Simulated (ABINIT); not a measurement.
# Li2O (Fm-3m): Bethe-Salpeter spectra with ABINIT, part 4 of 4

How far does the k mesh set the exciton binding of Li2O (Fm-3m)?

ABINIT 10.8.3; LDA and many-body steps on it, plane waves. Known limits of the many-body steps: not at the basis limit; bindings not settled in the k mesh.

So far. Step 13 (k mesh (12×12×12)): The lowest state lies at 6.988 eV, 0.844 eV under the direct gap. Step 14 (Triplet (no exchange term)): The lowest triplet lies at 6.683 eV; without spin-orbit coupling triplets are dark, so no spectrum is read.

## Step 15: First band above the last

Level of this step: Bethe-Salpeter equation on LDA with a scissors shift, plane waves, norm-conserving pseudopotentials (ABINIT).

The input, run.abi:

```
acell 3*1.0 Angstrom
rprim 
  -0.000000000000 2.305000000000 2.305000000000
  2.305000000000 0.000000000000 2.305000000000
  2.305000000000 2.305000000000 -0.000000000000
ntypat 2
znucl 3 8
natom 3
typat 1 1 2
xred 
  0.250000000000 0.250000000000 0.250000000000
  0.750000000000 0.750000000000 0.750000000000
  0.000000000000 0.000000000000 0.000000000000
pp_dirpath "pseudos"
pseudos "Li.upf, O.upf"
ecut 36
ngkpt 6 6 6
nshiftk 1
shiftk 0 0 0
kptopt 1
chksymbreak 0
istwfk *1
occopt 1
irdwfk 1
optdriver 99
bs_calctype 1
mbpt_sciss 2.525 eV
bs_loband 9
nband 7
bs_exchange_term 1
bs_coulomb_term 11
bs_coupling 0
bs_algorithm 1
bs_freq_mesh 0 11 0.1 eV
zcut 0.15 eV
ecuteps 3
ecutwfn 18
inclvkb 2
irdscr 1
indata_prefix "in"
outdata_prefix "out"
tmpdata_prefix "tmp"
```

The run is started by

```bash
OMP_NUM_THREADS=1 mpirun -n 4 abinit run.abi > log
```

Numbers of over 12 decimals in the logs are rounded to 6 here.

Output:

```text
.Version 10.8.3 of ABINIT. v10.8.2 released Aug 2026.

 Symmetries : space group Fm -3 m (#225); Bravais cF (face-center cubic)
================================================================================
 Values of the parameters that define the memory need of the present run
     intxc =       0    ionmov =       0      iscf =       7    lmnmax =       5
     lnmax =       5     mgfft =      24  mpssoang =       3    mqgrid =    3001
     natom =       3  nloc_mem =       1    nspden =       1   nspinor =       1
    nsppol =       1      nsym =      48    n1xccc =    2501    ntypat =       2
    occopt =       1   xclevel =       1
-    mband =           7        mffmem =           1         mkmem =           4
       mpw =         620          nfft =       13824          nkpt =          16
================================================================================
  Rough estimation (10% accuracy) of disk space for files :
================================================================================

--------------------------------------------------------------------------------
------------- Echo of variables that govern the present computation ------------
--------------------------------------------------------------------------------
 -outvars: echo values of preprocessed input variables --------
            acell      1.8897261259E+00  1.8897261259E+00  1.8897261259E+00 Bohr

     bs_algorithm           1
     bs_freq_mesh      0.00000000E+00  4.04242544E-01  3.67493222E-03 Hartree
        bs_loband           9
      chksymbreak           0
             ecut      1.80000000E+01 Hartree
          ecuteps      3.00000000E+00 Hartree
          ecutwfn      1.80000000E+01 Hartree
-          fftalg         312
           irdscr           1
[...]
Together with 48 symmetry operations and time-reversal symmetry
 yields   216 points in the full Brillouin Zone.

 vcoul_init : cutoff-mode = AUXILIARY_FUNCTION
 q-points for optical limit:   1
     1)      0.000010    0.000020    0.000030
 setmesh: FFT mesh size selected  =    18x   18x   18
          total number of points  =         5832

 ==== Fundamental parameters for the solution of the Bethe-Salpeter equation: ====
 Algorithm: Direct diagonalization.
 Dimension of the v, W matrices,  npweps  = 51
 Cutoff for the wavefunctions,    npwwfn  = 609
 Number of k-points in the IBZ,   nkibz   = 16
 Highest empty band included,     nband   = 7
 === Spin UP ===
 Number of resonant transitions          0
 Lowest occupied state                   9
 Highest occupied state                  6
 Lowest unoccupied state                 7
 Highest unoccupied state                7
 Minimum frequency [eV]           Emin    =   0.00
 Maximum frequency [eV]           Emax    =  11.00
 Frequency step [eV]              dE      =   0.10
 Lorentzian broadening [eV]       eta     =   0.15
 RPA L0 with KS energies and KS wavefunctions
 Scissors operator energy [eV] =          2.52
 Local fields effects (v term) included
 Excitonic effects (W term) included
 Full W_GG' included
 W is read from an external SCR file
 Resonant-only calculation (Hermitian case)

 Calculating epsilon_Macro(q-->0,w), along the following directions:
 q = (  0.800496  0.000000  0.000000) [r.l.u.]
 q = (  0.000000  0.800496  0.000000) [r.l.u.]
 q = (  0.000000  0.000000  0.800496) [r.l.u.]
 q = (  0.000000  0.693250  0.693250) [r.l.u.]
 q = (  0.693250  0.000000  0.693250) [r.l.u.]
 q = (  0.693250  0.693250  0.000000) [r.l.u.]
 Number of electrons calculated from density =   11.9846; Expected =   12.0000
 average of density, n =  0.072508
 r_s =    1.4877
 omega_plasma =   25.9745 [eV]

. Writing resonant excitonic Hamiltonian on file out_BSR; file size=   0.00 [Gb].

--- !ERROR
message: |
    Wrong number of transitions: my_hsize= 0

--- !ERROR
message: |
    Wrong number of transitions: my_hsize= 0

--- from the log ---
Wrong number of transitions: my_hsize= 0
```

Wall time 1.6 s (4 MPI ranks of Arm Neoverse V1, shared host); peak memory 0.08 GiB.

The run stopped with an error after 1.6 s.

The program's words: Wrong number of transitions: my_hsize= 0

The fault put into this input: a window without a filled band.

## Step 16: The runs together

Times are wall times on 4 MPI ranks of Arm Neoverse V1, shared host, good to a factor of about two.

```
                       run      mesh  transitions  broadening (eV)  direct gap (eV)  lowest state (eV)  binding (eV)  mesh cell's term (eV)  tallest peak (eV)  height     time
                  excitons     6×6×6         1296              0.1            7.832              6.769         1.063                  0.845               6.80    8.43     33 s
           model screening     6×6×6          648              0.1            7.832              6.857         0.975                  0.805               7.40    7.14    8.8 s
            k mesh (8×8×8)     8×8×8         1536              0.1            7.832              6.956         0.876                  0.604               7.00    7.29     49 s
         k mesh (10×10×10)  10×10×10         3000              0.1            7.832              6.981         0.851                  0.483               7.00    9.03  3.9 min
         k mesh (12×12×12)  12×12×12         5184              0.1            7.832              6.988         0.844                  0.403               7.00    9.37   15 min
triplet (no exchange term)     6×6×6         1296              0.1            7.832              6.683         1.149                  0.845                  -       -     33 s
```

## Step 17: What came out

| Item | Value |
| --- | --- |
| excitons | lowest state 6.769 eV (not settled in the k mesh) |
| model screening | lowest state 6.857 eV (not settled in the k mesh) |
| k mesh (8×8×8) | lowest state 6.956 eV (not settled in the k mesh) |
| k mesh (10×10×10) | lowest state 6.981 eV (not settled in the k mesh) |
| k mesh (12×12×12) | lowest state 6.988 eV |
| triplet (no exchange term) | lowest state 6.683 eV (not settled in the k mesh) |

**Reading.** On the 6×6×6 mesh the lowest exciton lies at 6.769 eV, 1.063 eV below the direct gap; one cell of the mesh carries a screened Coulomb term of 0.84 eV, so this binding is not shown settled. Between the two densest meshes the binding falls by 0.09 of the fall in the mesh cell's term (the screened Coulomb energy of a charge repeated on the supercell that the mesh stands for), so it has nearly stopped following the mesh. Model screening, against «excitons (6×6×6)»: the lowest state moves by +0.088 eV (keys changed: nband, bs_coulomb_term, irdscr, mdf_epsinf and irdden). k mesh (8×8×8), against «model screening (6×6×6)»: the lowest state moves by +0.099 eV (keys changed: ngkpt). k mesh (10×10×10), against «k mesh (8×8×8)»: the lowest state moves by +0.025 eV (keys changed: ngkpt). k mesh (12×12×12), against «k mesh (10×10×10)»: the lowest state moves by +0.007 eV (keys changed: ngkpt). Triplet (no exchange term), against «excitons (6×6×6)»: the lowest state moves by −0.085 eV (keys changed: bs_exchange_term). Triplets are dark. A rigid shift treats all transitions alike. In the G0W0 table the openings from the upper filled bands to the empty bands at the same k run from +2.52 to +3.55 eV (median +3.22), where the shift is +2.52 eV, so peaks stand off by such differences. Lines within a few meV of each other can be one level split by numerical noise, or distinct levels. Screening is static and electronic alone, and only transitions inside the band window count.

[Paths, hosts, dates, memory and timing lines, banners, echoed tables and standing remarks are left out of the program output.]

[Logs are printed without paths, hosts, clocks, repeated set-up lines and the standing remarks that a program may print on its own settings, such as how far it seeks lower states.]

[Runs of the session that timed out or met a known fault of the program may be left out.]

[Hosts, paths, dates, database ids (printed as entryN), source tags and the programs' standing remarks are cut or masked in the printed files.]

[G0W0 gaps are taken among the corrected bands and points alone; a level outside them can change the order at an edge.]

[Where the unnamed code stands beside ABINIT at settings called matched, ABINIT's density can come from a denser mesh and the files from another edition; pairs whose starting gaps differed by over 0.03 eV were left out, so agreement reads better than it is.]
